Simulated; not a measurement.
# V_N in AlN (P6_3mc), charge 0, part 3 of 3

One charge state (0) of a vacancy in AlN (P6_3mc), run in a cell of 72 host atoms with 1 N taken out.

Plane-wave PAW DFT, PBEsol and HSE06; relaxation and single points of a defect supercell.

So far. Step 4 (Single point on the relaxed structure): Under PBEsol at one point at (¼, ¼, ¼), the highest filled state is spin up, spread over 11 of 71 atoms, and the lowest empty one, 0.73 eV above it, is spin down, spread over 12 of 71 atoms.

## (6) Single point, HSE06

Level of this step: plane-wave PAW DFT, HSE06; single point of a supercell; PAW set soft_1.

Exact exchange opens the gap and lessens the self-interaction that spreads bound carriers; this run is a single point, since a relaxation would cost many times more. This run also reports how far each state near the gap is spread, and the spin density at the nuclei.

The sampling is now the zone centre alone.

q0_M1.hyb/input.yaml

```yaml
crystal:
  checkpoint: "../q0_M1.relax.run"
  host: checkpoint
basis:
  ecutwfc: 420
  xc_grid: 2
hamiltonian:
  xc: hse06
  pseudopotentials: { kind: paw, paw: { folder: soft_1 } }
kpoints:
  mp_grid: { grid: [1, 1, 1] }
magnetization:
  spin_polarized: true
  initial_magnetization: 1
  spin_locking: { lock_magnetization: hard }
scf:
  occupations: { method: fixed }
  max_iter: 60
output:
  forces: true
  charged_corrections:
    epsilon: [4.49, 4.49, 4.72]
    static_epsilon: [8.15, 8.15, 9.65]
    defect_position: [0.555556, 0.444444, 0.440482]
  eigenvalues: true
  eigenstates: { localisation: true }
  populations: true
  efg: {}
  write_density: true
  write_potential: true
  volumetric_format: npy
checkpoint:
  read: "../q0_M1.relax.run"
  write: "../q0_M1.hyb.run"
  compress: false
  write_wavefunctions: false
  write_every: 100000
```

On the command line:

```sh
$ dft run input.yaml --threads 8 --pin off --max-ram 18841MiB --backend cpu --events-out ev --progress --plain --runs-dir out
```

Numbers of over 12 decimals in the logs are rounded to 6 here.

Output:

```text
[...]
Warning: checkpoint.read: hamiltonian.xc differs: saved pbesol, current hse06; the SCF iterates under this deck's functional from the saved state
[...]
exact exchange: scf.exx.singularity resolves to wigner_seitz, which cuts the screened interaction at the faces of the exchange supercell's Wigner-Seitz cell, so that each pair interacts once, at the shortest of its separations (the periodic images that this [...]
[...]
davidson cushion auto → on  (no smearing: the cushion is to keep the highest requested band from converging to the state above it; pin scf.eigensolver.cushion to override)
Crystal: 71 atoms, lattice volume = 753.149 Å³
Basis set: ecut = 420 eV, 14757 PW (Γ), exchange–correlation on 128×128×144 points (8 copies of the dense FFT grid, shifted against one another)
Bands: 213, of which v1, the nominal top of the filled ones, is band 142 counted from 1 (141 counted from 0)
Symmetry: 1 space group operations
[...]
atom  57  Al V_zz =    +2.503414   η = 0.2743   by run symmetry: allowed
[...]
atom  58  N  V_zz =    +1.675878   η = 0.2803   by run symmetry: allowed
[...]
atom  59  N  V_zz =    +1.185204   η = 0.4097   by run symmetry: allowed
[...]
--- Band table (eV) ---
[...]
--- Löwdin populations: 71 sites ---
  site symbol       q [e]    m [muB]
     0     Al      1.8712     0.0004
     1     Al      1.8718     0.0001
  [... 8 atoms left out ...]
    10      N      6.0379     0.0028
  [... 14 atoms left out ...]
    25     Al      2.1159     0.1011
  [... 5 atoms left out ...]
    31      N      6.0438    -0.0013
    32     Al      2.1498     0.1950
    33     Al      2.1502     0.1355
    34      N      6.0494     0.0058
    35     Al      1.8897     0.0128
  [... 20 atoms left out ...]
    56     Al      2.1488     0.1860
    57      N      6.0365    -0.0017
    58      N      6.0453     0.0002
  [... 12 atoms left out ...]
  spilling = 0.008728 (of n_electrons = 283.000000)
[key lines of the parts left out:]
Magnetization: 1.0000 μB (142.0000 up, 141.0000 down)
Free energy (F): -32897.157659 eV
Fermi energy:    9.959418 (↑ 9.959418, ↓ 6.390512) eV
```

Elapsed: 75 s, on 8 threads of Arm Neoverse V2, shared host; peak memory 2.1 GiB.

Under HSE06 at the zone centre alone the largest force component on this structure is 0.45 eV/Å, so it isn't at rest in these settings.

Under HSE06 at the zone centre alone, the highest filled state is spin up, spread over 10 of 71 atoms, and the lowest empty one, 1.61 eV above it, is spin up, spread over 12 of 71 atoms.

The largest moments in the atoms' spheres: N28 0.04, N66 0.03, N63 0.03, Al33 0.03, N3 0.03, N42 0.03 μB.

Isotropic hyperfine couplings from the contact spin densities (Fermi contact term with core polarisation, no dipolar part), the largest:

```
atom  isotope  distance from the centre (Å)  contact spin density (e/Å³)  A (MHz)
Al33     27Al                          1.87                         1.41    244.4
Al57     27Al                          1.89                         1.09    187.9
Al26     27Al                          1.86                        0.545     94.1
Al34     27Al                          1.83                        0.515     88.9
 N28      14N                          3.14                        0.624     29.9
```

Spin density in the ac plane at fractional y = 0.444, through the centre, with atoms of Al and N within 0.45 Å of it.

Values in units of 1e-2 e/Å³, 13 rows by 16 columns, each cell a mean:
```
 0.0  0.0  0.0  0.1  0.0  0.0  0.0  0.0  0.0  0.0  0.0  0.0  0.0  0.0  0.1  0.0
 0.0  0.0  0.0  0.1  0.0  0.0  0.0  0.0  0.0  0.0  0.0  0.0  0.0  0.0  0.1  0.0
 0.0  0.0  0.0  0.0  0.1  0.1  0.0  0.0  0.0  0.0  0.0  0.0  0.1  0.1  0.0  0.0
 0.0  0.0  0.0  0.0  0.0  0.0  0.0  0.0  0.0  0.0  0.0  0.0  0.0  0.0  0.0  0.0
 0.0  0.0  0.0  0.0  0.0  0.0  0.0  0.0  0.6  0.8  0.1  0.0  0.0  0.0  0.0  0.0
 0.0  0.0  0.0  0.0  0.0  0.0 -0.2  0.4  1.8  2.5  1.5  0.2  0.0  0.0  0.0  0.0
-0.1  0.0  0.1  0.0  0.0  0.0 -0.4 -0.6  0.1  0.8  0.6  0.0  0.0 -0.1 -0.1  0.0
-0.1 -0.1  0.0  0.1  0.2  0.0  0.1  0.3  0.4  0.1 -0.4 -0.3  0.0 -0.2  0.0  0.0
 0.0  0.0  0.0  0.0  0.0  0.2  0.9  2.7  3.8  3.0  1.4  0.4  0.1  0.0  0.0  0.0
 0.0  0.0  0.0  0.0  0.0  0.0  0.2  0.8  0.7  0.5  0.5  0.1  0.0  0.0  0.0  0.0
 0.0  0.0  0.0  0.0  0.0  0.0  0.0  0.0  0.1  0.1  0.0  0.0  0.0  0.0  0.0  0.0
 0.0  0.0  0.0  0.0  0.0  0.0  0.0  0.0  0.0  0.0  0.0  0.0  0.0  0.0  0.0  0.0
 0.1  0.1  0.1  0.0  0.0  0.0  0.0  0.0  0.0  0.0  0.0  0.0  0.0  0.0  0.0  0.0
```
Columns run along a (9.3 Å), rows up along c (10.0 Å). Atoms in or near the plane, at fractional coordinates: Al at (0.22, 0.25), N at (0.23, 0.44), Al at (0.22, 0.75), N at (0.22, 0.94), Al at (0.55, 0.25), Al at (0.56, 0.75), N at (0.56, 0.94), Al at (0.89, 0.25), N at (0.89, 0.44), Al at (0.89, 0.75), N at (0.89, 0.94).

## (7) Single point

Exact exchange opens the gap and lessens the self-interaction that spreads bound carriers; this run is a single point, since a relaxation would cost many times more.

The sampling is now one point at (¼, ¼, ¼).

q0_M1.hybq/input.yaml, as its differences from q0_M1.hyb/input.yaml of step 6:

```diff
@@ -10,3 +10,3 @@
 kpoints:
-  mp_grid: { grid: [1, 1, 1] }
+  mp_grid: { grid: [1, 1, 1], shift: [0.25, 0.25, 0.25] }
 magnetization:
@@ -25,11 +25,5 @@
   eigenvalues: true
-  eigenstates: { localisation: true }
-  populations: true
-  efg: {}
-  write_density: true
-  write_potential: true
-  volumetric_format: npy
 checkpoint:
   read: "../q0_M1.relax.run"
-  write: "../q0_M1.hyb.run"
+  write: "../q0_M1.hybq.run"
   compress: false
```

Output:

```text
[...]
Warning: kpoints.mp_grid.shift: disabling space-group detection — at a shift other than 0 and half a step a hybrid functional's run that is held to the crystal's symmetry can end above its lowest state, and by default nothing tells of it, so the full k-mesh [...]
[...]
Crystal: 71 atoms, lattice volume = 753.149 Å³
Basis set: ecut = 420 eV, 14757 PW (Γ), exchange–correlation on 128×128×144 points (8 copies of the dense FFT grid, shifted against one another)
Bands: 213, of which v1, the nominal top of the filled ones, is band 142 counted from 1 (141 counted from 0)
Symmetry: 1 space group operations
k-points: 1
[...]
SCF iter   2: F=—  HF=-32884.252667 eV  |F-HF|=—  |Δ(HF+E_count)|=   2.26e-1  Δρ=9.24e-4 (↑9.24e-4 ↓9.04e-4)  dr2=3.14e-2  dr2_m=8.59e-5  M=1.000 μB ∫|m|=1.088 μB  β_m=0.33  ethr=1.32e-5  ⟨swp⟩=4.5  Hψ=2228  notcnv=0
[...]
Internal energy: -32900.801045 eV  (E = F + TS)
E sigma→0 (E₀):  -32900.801045 eV
Fermi energy:    9.672604 (↑ 9.672604, ↓ 6.732851) eV
[...]
--- Forces (eV/Å), atoms counted from 1 ---
  atom   1  Al     0.01018870    -0.01243213    -0.01435557
  atom   2  Al    -0.01671366     0.00066070     0.00874563
  [... 8 atoms left out ...]
  atom  11  N      0.01468344    -0.04046227    -0.02697808
  [... 14 atoms left out ...]
  atom  26  Al     0.02037977    -0.17985574     0.00636623
  [... 5 atoms left out ...]
  atom  32  N     -0.00795584     0.02218521    -0.00598253
  atom  33  Al     0.00610041    -0.04224643    -0.15700814
  atom  34  Al    -0.09291399     0.13259363     0.08768600
  atom  35  N      0.00220438    -0.01772605     0.02820808
  atom  36  Al    -0.00843810     0.01068374     0.00972199
  [... 20 atoms left out ...]
  atom  57  Al     0.09517191     0.11527029     0.07810524
  atom  58  N     -0.00135495    -0.02698690    -0.01602997
  atom  59  N      0.00308431    -0.00747705     0.02023145
  [... 12 atoms left out ...]
  max |Σ_I F_I| component: 1.66e-5 eV/Å
--- Band table (eV) ---
[...]
[key lines of the parts left out:]
Magnetization: 1.0000 μB (142.0000 up, 141.0000 down)
Free energy (F): -32900.801045 eV
```

Elapsed: 2.8 min, on 8 threads; peak memory 3.3 GiB; 21 min of CPU time.

Under HSE06 at one point at (¼, ¼, ¼) the largest force component on this structure is 0.18 eV/Å, so it isn't at rest in these settings. Filled and empty levels lie 1.70 eV apart, against 0.73 eV under PBEsol at the same k-points.

The largest moments in the atoms' spheres: N28 0.04, Al57 0.03, N42 0.03, Al26 0.03, N63 0.03, N66 0.02 μB.

From the caveats of place-levels on the HSE06 run of this state at one point at (¼, ¼, ¼), each cut to its opening words:

- charge 0 (1 μB): its displacements don't fall off away from the defect: farther atoms stand 0.014 Å off the host's places
- charge 0 (1 μB): flagged: stability check not made

## (8) What came out

| Property | Result |
| --- | --- |
| charge | 0 |
| total moment | 1.00 μB, locked in the input |
| energy gained in the first finished relaxation of this state as set up | 1.51 eV, from the randomly displaced start |
| largest displacement from the ideal sites (PBEsol) | 0.11 Å |
| atoms nearest to the centre (PBEsol) | Al 1.83, Al 1.86, Al 1.87, Al 1.89, N 3.01, N 3.01, N 3.03, N 3.06, N 3.07 Å |
| largest moment in an atom's sphere (PBEsol, zone centre alone) | 0.04 μB on N28, 3.1 Å from the centre |
| highest filled state at the first k-point (PBEsol, one point at (¼, ¼, ¼)) | spin up, spread over 11 of 71 atoms |
| lowest empty state at the first k-point (PBEsol, one point at (¼, ¼, ¼)) | 0.73 eV above it, spin down, spread over 12 of 71 atoms |
| largest moment in an atom's sphere (PBEsol, one point at (¼, ¼, ¼)) | 0.04 μB on N28, 3.1 Å from the centre |
| largest contact hyperfine coupling (PBEsol, one point at (¼, ¼, ¼)) | 289 MHz (27Al, Al57) |
| largest moment in an atom's sphere (PBEsol, 2×2×2 shifted mesh) | 0.04 μB on N28, 3.1 Å from the centre |
| highest filled state at the first k-point (HSE06, zone centre alone) | spin up, spread over 10 of 71 atoms |
| lowest empty state at the first k-point (HSE06, zone centre alone) | 1.61 eV above it, spin up, spread over 12 of 71 atoms |
| largest moment in an atom's sphere (HSE06, zone centre alone) | 0.04 μB on N28, 3.1 Å from the centre |
| largest moment in an atom's sphere (HSE06, one point at (¼, ¼, ¼)) | 0.04 μB on N28, 3.1 Å from the centre |

**Reading.** At charge 0 the cell relaxes by 1.51 eV from its start (a figure that depends in part on that start) in its first finished relaxation; after the last one (PBEsol) atoms stand up to 0.11 Å from the ideal sites; at the first k-point (PBEsol, one point at (¼, ¼, ¼)) the highest filled state is spread over 11 of 71 atoms and the lowest empty one lies 0.73 eV above it. place-levels (HSE06) holds charge 0 at 1 μB, and puts (+1/0) at 4.15 eV above the valence top, with a gap of 5.55 eV. The energy fell by 1.513 eV from the randomly displaced start; against the sites as typed, Al57 ends farthest off, by 0.11 Å, once the mean shift is taken out. Under PBEsol at the zone centre alone the largest force component on this structure is 0.33 eV/Å, so it isn't at rest in these settings. Under PBEsol at a 2×2×2 shifted mesh the largest force component on this structure is 0.13 eV/Å, so it isn't at rest in these settings. Under HSE06 at the zone centre alone the largest force component on this structure is 0.45 eV/Å, so it isn't at rest in these settings. Limits (PBEsol results): one k-point off the zone centre stands for the whole zone; PBEsol makes the gap too small and tends to spread out bound carriers.

[Logs are printed without paths, hosts, clocks, repeated set-up lines and the standing remarks that a program may print on its own settings, such as how far it seeks lower states.]

[Hosts, paths, dates, database ids (printed as entryN), source tags and the programs' standing remarks are cut or masked in the printed files.]

[A defect's name tells the site on which it was built; relaxed atoms can leave that site.]

[For some hosts the program warned that the k-mesh of the response run may be too coarse for force constants and the static dielectric constant; such warnings are not shown here.]
